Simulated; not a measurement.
# MgF2 (P4_2/mnm): P_F, q = 0, part 2 of 2

Wanted: the geometry of P_F at charge 0 in MgF2 (P4_2/mnm), and the states that it brings. We take a cell of 72 host atoms with 1 F taken out and 1 P put in.

Plane-wave PAW DFT, PBEsol; relaxation and single points of a defect supercell.

So far: The starting structure; Relaxing the atoms, PBEsol.

## 3. Single point

Level of this step: plane-wave PAW DFT, PBEsol; single point of a neutral defect supercell on the structure relaxed with PBEsol; PAW set soft_1.

The relaxed structure is kept and the sampling changed to a 2×2×2 shifted mesh. This run also reports how far each state near the gap is spread, and the spin density at the nuclei.

The sampling is now a 2×2×2 shifted mesh.

The input, q0_M2.point/input.yaml:

```yaml
crystal:
  checkpoint: "../q0_M2.relax.run"
  host: checkpoint
basis:
  ecutwfc: 420
  xc_grid: 2
hamiltonian:
  xc: pbesol
  pseudopotentials: { kind: paw, paw: { folder: soft_1 }, xc_functional: pbe }
kpoints:
  mp_grid: { grid: [2, 2, 2], shift: [0.5, 0.5, 0.5] }
magnetization:
  spin_polarized: true
  initial_magnetization: 2
  spin_locking: { lock_magnetization: hard }
scf:
  occupations: { method: fermi_dirac, width: 0.01 }
  max_iter: 60
output:
  forces: true
  eigenvalues: true
  charged_corrections:
    epsilon: [2.03, 2.03, 2.06]
    static_epsilon: [5.73, 5.73, 4.84]
    defect_position: [0.401731, 0.598269, 0.5]
  eigenstates: { localisation: true }
  populations: true
  efg: {}
  band_densities: [{ bands: [v1, v1] }, { bands: [c1, c1] }]
  write_density: true
  write_potential: true
  volumetric_format: npy
checkpoint:
  read: "../q0_M2.relax.run"
  write: "../q0_M2.point.run"
  compress: false
  write_wavefunctions: false
  write_every: 100000
```

Run with:

```console
$ dft run input.yaml --threads 4 --pin off --max-ram 15073MiB --backend cpu --events-out ev --progress --plain --runs-dir out
```

Numbers of over 12 decimals in the logs are rounded to 6 here.

The log of the run:

```text
[...]
crystal.checkpoint: the structure is that of <dir>, a `relax` run, at its step 7: its result, under pbesol at a charge of 0 e; 72 atoms read, 0 with a starting moment; crystal.structure_sha256 for this input is
[...]
Crystal: 72 atoms, lattice volume = 791.292 Å³
Basis set: ecut = 420 eV, 15483 PW (Γ), exchange–correlation on 128×128×128 points (8 copies of the dense FFT grid, shifted against one another)
Bands: 360, of which v1, the nominal top of the filled ones, is band 287 counted from 1 (286 counted from 0)
Symmetry: 1 space group operations
[...]
k-points: 4 of 8 (time reversal used)
[...]
Starting moments: Σ|m| = 2 μB on 72 of 72 sites; this step starts from the density that it was given
[...]
SCF iter   4: F=-84363.180222 eV  HF=-84363.180222 eV  |F-HF|=4.95e-10  |Δ(HF+E_count)|=   4.66e-9  Δρ=4.70e-7 (↑4.34e-7 ↓4.70e-7)  dr2=1.66e-9  dr2_m=6.32e-10  M=2.000 μB ∫|m|=2.050 μB  ethr=4.86e-12  ⟨swp⟩=7.5  Hψ=15164  notcnv=0
SCF 1 converged in 4 iterations: F = -84363.180222 eV  dr2 = 1.66e-9
[...]
SCF converged after 4 iterations
Magnetization: 2.0000 μB (288.0000 up, 286.0000 down)
Absolute magnetization: 2.0491 μB (∫|ρ↑−ρ↓|, with the PAW one-centre terms)
[...]
Per-site moments (μB) at R_I (Å): [(0.00018235, 0.818355), (2.9225278051882284e-6, 0.807856), (0.00027745, 0.819004), [... 69 left out ...]
Free energy (F): -84363.180222 eV
[...]
Internal energy: -84363.180222 eV  (E = F + TS)
E sigma→0 (E₀):  -84363.180222 eV
Fermi energy:    6.359984 (↑ 7.861689, ↓ 6.359983) eV
[...]
--- Forces (eV/Å), atoms counted from 1 ---
  atom   1  Mg     0.00161059    -0.00193903     0.00000803
  atom   2  Mg     0.00471672    -0.00170180     0.00596156
  [... 6 atoms left out ...]
  atom   9  F      0.00277432     0.00090776    -0.00051471
  [... 5 atoms left out ...]
  atom  15  F     -0.00231298    -0.00769454     0.00695603
  [... 9 atoms left out ...]
  atom  25  Mg    -0.01279625     0.01768094    -0.00758250
  [... 2 atoms left out ...]
  atom  28  P      0.00301584    -0.00236716     0.00190761
  [... 5 atoms left out ...]
  atom  34  F      0.00060127    -0.00044785     0.00592597
  [... 13 atoms left out ...]
  atom  48  F      0.00565341    -0.00725230    -0.00319531
  [... 13 atoms left out ...]
  atom  62  Mg    -0.00669725     0.00373129     0.00563166
  [... 2 atoms left out ...]
  atom  65  F      0.00235354    -0.00363616    -0.00075113
  [... 2 atoms left out ...]
  atom  68  Mg    -0.00568520     0.00234251    -0.00584689
  [... 2 atoms left out ...]
  atom  71  F      0.00748126     0.00385679     0.00452604
  [... 1 atom left out ...]
  max |Σ_I F_I| component: 7.68e-6 eV/Å
--- PAW observables at the nuclei: V_zz in 10²¹ V/m², potentials from the cell's mean, atoms counted from 1 ---
  [... 16 lines on atoms farther from the defect left out ...]
  atom   9  F  V_zz =    -4.852409   η = 0.3857   by run symmetry: allowed
            electrostatic potential = -735.722364 V   contact ρ = 3115.038839 e/Å³   contact ρ_s (e/Å³): all electrons +0.222929, valence +0.266577
  [... 10 lines on atoms farther from the defect left out ...]
  atom  15  F  V_zz =    -4.856720   η = 0.3862   by run symmetry: allowed
[...]
atom  25  Mg V_zz =    -3.685569   η = 0.2615   by run symmetry: allowed
[...]
atom  28  P  V_zz =   -22.586083   η = 0.0445   by run symmetry: allowed
[...]
atom  34  F  V_zz =    -5.399251   η = 0.5461   by run symmetry: allowed
[...]
atom  48  F  V_zz =    -4.370904   η = 0.5960   by run symmetry: allowed
[...]
atom  62  Mg V_zz =    -1.387445   η = 0.7684   by run symmetry: allowed
[...]
atom  65  F  V_zz =    -4.856877   η = 0.3842   by run symmetry: allowed
[...]
atom  68  Mg V_zz =    -1.347323   η = 0.7870   by run symmetry: allowed
[...]
atom  71  F  V_zz =    -4.860614   η = 0.3845   by run symmetry: allowed
[...]
--- Band table (eV; the first three rows and the last of 8) ---
[...]
[... further k-points left out ...]
--- Löwdin populations: 72 sites ---
  site symbol       q [e]    m [muB]
     0     Mg      8.3450     0.0005
     1     Mg      8.3437     0.0000
  [... 6 atoms left out ...]
     8      F      7.7685     0.0151
  [... 5 atoms left out ...]
    14      F      7.7684     0.0153
  [... 9 atoms left out ...]
    24     Mg      8.4002    -0.0080
  [... 2 atoms left out ...]
    27      P      5.6977     1.7985
  [... 5 atoms left out ...]
    33      F      7.7657     0.0179
  [... 13 atoms left out ...]
    47      F      7.7789     0.0017
  [... 13 atoms left out ...]
    61     Mg      8.3851     0.0074
  [... 2 atoms left out ...]
    64      F      7.7687     0.0149
  [... 2 atoms left out ...]
    67     Mg      8.3847     0.0079
  [... 2 atoms left out ...]
    70      F      7.7686     0.0150
  [... 1 atom left out ...]
  spilling = 0.004340 (of n_electrons = 574.000000)
--- Band densities, each state counted as filled ---
  window                                       electrons  max residual (eV)  cut levels
  bands: [v1, v1]                    1.000000 + 1.000000             1.4e-4           0
  bands: [c1, c1]                    1.000000 + 1.000000             1.4e-4           0
```

Wall time 3.4 min (4 threads of Arm Neoverse V1, shared host); peak memory 5.3 GiB.

Reading the cycles: dr2 is the Hartree energy of the density residual (eV), the measure of convergence; HF is the Harris–Foulkes estimate of the energy, which meets the free energy F at convergence.

Under PBEsol at a 2×2×2 shifted mesh the largest force component on this structure is 0.02 eV/Å.

From eigenstates.tsv, first k-point; energies on the run's zero. The participation number counts the atoms that a state is spread over, of 72; bands count from 0.

```tsv
spin	band	energy (eV)	occupation	participation	largest share on	share
down	280	2.007	1.00	28.9	F22	0.08
down	281	2.066	1.00	22.9	F29	0.10
down	282	2.083	1.00	23.6	F16	0.09
down	283	2.109	1.00	19.6	F27	0.10
down	284	2.266	1.00	36.4	F24	0.05
down	285	5.833	1.00	2.9	P28	0.57
down	286	6.888	0.00	2.4	P28	0.63
down	287	7.488	0.00	2.1	P28	0.68
down	288	10.017	0.00	69.5	P28	0.02
down	289	11.176	0.00	54.5	F47	0.04
down	290	11.224	0.00	55.4	F17	0.03
up	282	2.068	1.00	27.5	F16	0.07
up	283	2.094	1.00	22.1	F4	0.10
up	284	2.252	1.00	36.5	F24	0.05
up	285	5.217	1.00	2.3	P28	0.64
up	286	5.327	1.00	2.8	P28	0.58
up	287	5.743	1.00	1.9	P28	0.71
up	288	9.983	0.00	69.9	F45	0.02
up	289	11.151	0.00	53.5	F47	0.04
up	290	11.200	0.00	56.7	F17	0.03
up	291	11.318	0.00	56.0	F6	0.04
up	292	12.062	0.00	54.3	F22	0.03
```

Under PBEsol at the first k-point of a 2×2×2 shifted mesh, the highest filled state is spin down, spread over 3 of 72 atoms, and the lowest empty one, 1.06 eV above it, is spin down, spread over 2 of 72 atoms.

Valence electrons by atom (Löwdin), nearest atoms first, with the excess over far atoms of the same element, which can also hold differences between inequivalent host sites (the log counts sites from 0):

```tsv
atom	distance from the centre (Å)	electrons	excess
P28	0.16	5.698	-
Mg68	2.29	8.385	0.041
Mg62	2.30	8.385	0.041
Mg25	2.43	8.400	0.056
F48	2.77	7.779	0.003
F71	2.91	7.769	-0.008
F15	2.91	7.768	-0.008
F65	2.92	7.769	-0.007
```

The largest moments in the atoms' spheres: P28 0.76, F22 0.02, F34 0.02, F15 0.02, F9 0.02, F71 0.02 μB.

Isotropic hyperfine couplings from the contact spin densities (Fermi contact term with core polarisation, no dipolar part), the largest:

```tsv
atom	isotope	distance from the centre (Å)	contact spin density (e/Å³)	A (MHz)
F22	19F	3.03	0.262	81.7
F34	19F	3.02	0.259	80.9
F15	19F	2.91	0.226	70.5
F9	19F	2.92	0.223	69.5
F71	19F	2.91	0.223	69.4
F65	19F	2.92	0.220	68.7
F27	19F	3.04	0.117	36.3
F29	19F	3.04	0.116	36.1
F12	19F	3.30	0.114	35.7
F33	19F	3.03	0.112	34.9
```

Spin density in the ab plane at fractional z = 0.500, through the centre, with atoms of Mg and F and P within 0.45 Å of it.

Ten even steps from '_' (-0.02 e/Å³) to '@' (0.27 e/Å³), each cell a mean:
```
____________________________________________________
______________________________....__________________
____________________________..::____________________
______________________________..____________________
____________________......__________________________
__________________..::::::....______________________
__________________..==++==::....____________________
__________________..**@@%%==::..____________________
__________....::::..::%%%%==::..____________________
__________..::==##++..::--::....____________________
__________..::++@@@@==______________________________
__________....--++**==..____________________________
______..____..::::--::..____________________________
____..::..____..........____________________________
__......____________________________________________
____________________________________________________
____________________________________________________
____________________________________________________
____________________________________________________
____________________________________________________
____________________________________________________
____________________________________________________
____________________________________________________
____________________________________________________
```
Columns run along a (9.3 Å), rows up along b (9.3 Å). Atoms in or near the plane, at fractional coordinates: Mg at (0.25, 0.25), F at (0.40, 0.10), F at (0.10, 0.41), Mg at (0.22, 0.78), P at (0.39, 0.61), F at (0.08, 0.92), Mg at (0.76, 0.24), F at (0.90, 0.10), F at (0.61, 0.39), Mg at (0.75, 0.75), F at (0.90, 0.60), F at (0.59, 0.90).

Valence density in the ab plane at fractional z = 0.500, through the centre, with atoms of Mg and F and P within 0.45 Å of it. It is the smooth field of the valence electrons, not physical close to the nuclei.

Ten steps, logarithmic in the rise over the least value, from '0' (0 e/Å³) to '9' (22 e/Å³), each cell a mean:
```
36652000000001343200000001
47873000000003687410000001
36753100000003687410000001
13433552000002465311000000
00116995000000122146510000
00016995111000000279940000
00002542222110000169831100
00000012332221000024312331
10000012321221000000125763
10000012221222000000037874
10000001222321000000025763
01111000122221110000012321
13553100011111233210000000
25875100000001467520000000
25875200000001588630000000
13553111000001367521000000
01111476200000133236520000
00001799500000000169950000
00000588411100000169951100
00000133134320000024423431
10000000257641000000136763
10000000368851000000137874
10000000246631000000025653
12220000012210111000002221
```
Columns run along a (9.3 Å), rows up along b (9.3 Å). Atoms in or near the plane, at fractional coordinates: Mg at (0.25, 0.25), F at (0.40, 0.10), F at (0.10, 0.41), Mg at (0.22, 0.78), P at (0.39, 0.61), F at (0.08, 0.92), Mg at (0.76, 0.24), F at (0.90, 0.10), F at (0.61, 0.39), Mg at (0.75, 0.75), F at (0.90, 0.60), F at (0.59, 0.90).

Electrostatic potential energy in the ab plane at fractional z = 0.500, through the centre, with atoms of Mg and F and P within 0.45 Å of it. With pseudopotentials it is smooth inside the atoms' cores, unlike the true potential.

Ten even steps from '_' (-62 eV) to '@' (11 eV), each cell a mean:
```
%%++==**@@@@@@@@@@@@@@@@@@@@%%##%%@@@@@@@@@@@@@@@@@@
##--::==%%@@@@@@@@@@@@@@@@@@++--==##@@@@@@@@@@@@@@@@
%%==--++%%%%%%@@@@@@@@@@@@%%==::--##@@@@@@@@@@@@@@@@
@@%%##%%**----##%%@@@@@@@@@@##++**%%%%%%%%%%@@@@@@@@
@@@@@@##::____==%%@@@@@@@@@@@@@@@@%%++::--##@@@@@@@@
@@@@@@##::____==%%@@@@@@@@@@@@@@@@##..____==%%@@@@@@
@@@@@@%%##====##%%%%%%%%@@@@@@@@@@##::____++%%@@@@@@
@@@@@@@@@@%%%%%%##++==++%%@@@@@@@@%%**++++%%%%%%%%@@
@@@@@@@@@@@@@@%%++--::--**@@@@@@@@@@@@%%%%%%++==++%%
@@@@@@@@@@@@@@%%++::::--**@@@@@@@@@@@@@@@@%%==::--##
@@@@@@@@@@@@@@@@##==--++%%@@@@@@@@@@@@@@@@@@**==++%%
@@@@@@@@@@@@@@@@@@%%##%%@@@@@@@@@@@@@@@@@@@@@@%%@@@@
@@%%****@@@@@@@@@@@@@@@@@@@@@@%%%%@@@@@@@@@@@@@@@@@@
@@++----**@@@@@@@@@@@@@@@@@@%%====**@@@@@@@@@@@@@@@@
@@++----**@@@@@@@@@@@@@@@@@@**--::==%%@@@@@@@@@@@@@@
@@%%****%%%%####%%@@@@@@@@@@%%++==**%%%%%%%%@@@@@@@@
@@@@@@@@%%++..::**%%@@@@@@@@@@@@%%%%**----**%%@@@@@@
@@@@@@@@##..____--%%@@@@@@@@@@@@@@##--____--%%@@@@@@
@@@@@@@@%%--____++%%@@@@@@@@@@@@@@%%--____==%%@@@@@@
@@@@@@@@%%##++**%%%%%%%%@@@@@@@@@@%%##====##%%##%%@@
@@@@@@@@@@@@%%@@%%++--==##@@@@@@@@@@@@%%%%%%++--==%%
@@@@@@@@@@@@@@@@%%==::--**@@@@@@@@@@@@@@@@%%==::--##
@@@@@@@@@@@@@@@@@@##==++%%@@@@@@@@@@@@@@@@@@**==++%%
@@@@@@@@@@@@@@@@@@@@@@@@@@@@@@@@@@@@@@@@@@@@@@@@@@@@
```
Columns run along a (9.3 Å; values clipped at the 3rd and 97th percentile), rows up along b (9.3 Å). Atoms in or near the plane, at fractional coordinates: Mg at (0.25, 0.25), F at (0.40, 0.10), F at (0.10, 0.41), Mg at (0.22, 0.78), P at (0.39, 0.61), F at (0.08, 0.92), Mg at (0.76, 0.24), F at (0.90, 0.10), F at (0.61, 0.39), Mg at (0.75, 0.75), F at (0.90, 0.60), F at (0.59, 0.90).

From the caveats of place-levels on the PBEsol run of this state at a 2×2×2 shifted mesh, each cut to its opening words:

- charge 0 (2 μB): its displacements don't fall off away from the defect: farther atoms stand 0.061 Å off the host's places
- charge 0 (2 μB): flagged: stability check not made

## 4. Results

```yaml
charge: 0
total_moment: 2.00 μB, locked in the input
energy_gained_in_the_first_finished_relaxation_of_this_state_as_set_up: 4.61 eV, from the randomly displaced start
largest_displacement_from_the_ideal_sites: 0.45 Å
neighbours_of_p28: Mg 2.28, Mg 2.41, Mg 2.41, F 2.92, F 2.92, F 2.92, F 2.93, F 2.93 Å
move_of_p28_off_its_site: 0.16 Å
highest_filled_state_at_the_first_k_point: spin down, spread over 3 of 72 atoms
lowest_empty_state_at_the_first_k_point: 1.06 eV above it, spin down, spread over 2 of 72 atoms
largest_contact_hyperfine_coupling: 82 MHz (19F, F22)
```

At charge 0 the cell relaxes by 4.61 eV from its start (a figure that depends in part on that start) in its first finished relaxation; after the last one (PBEsol) atoms stand up to 0.45 Å from the ideal sites; at the first k-point the highest filled state is spread over 3 of 72 atoms and the lowest empty one lies 1.06 eV above it. place-levels (PBEsol) holds charge 0 at 2 μB (lowest) and 0 μB (0.54 eV over the lowest), and puts (+1/0) at 3.32 eV and (0/−1) at 4.95 eV above the valence top, with a gap of 6.89 eV. The energy fell by 4.607 eV from the randomly displaced start; against the sites as typed, Mg25 ends farthest off, by 0.45 Å, once the mean shift is taken out. Limits: PBEsol makes the gap too small and tends to spread out bound carriers.

[Logs are printed without paths, hosts, clocks, repeated set-up lines and the standing remarks that a program may print on its own settings, such as how far it seeks lower states.]

[Hosts, paths, dates, database ids (printed as entryN), source tags and the programs' standing remarks are cut or masked in the printed files.]

[A defect's name tells the site on which it was built; relaxed atoms can leave that site.]

[For some hosts the program warned that the k-mesh of the response run may be too coarse for force constants and the static dielectric constant; such warnings are not shown here.]
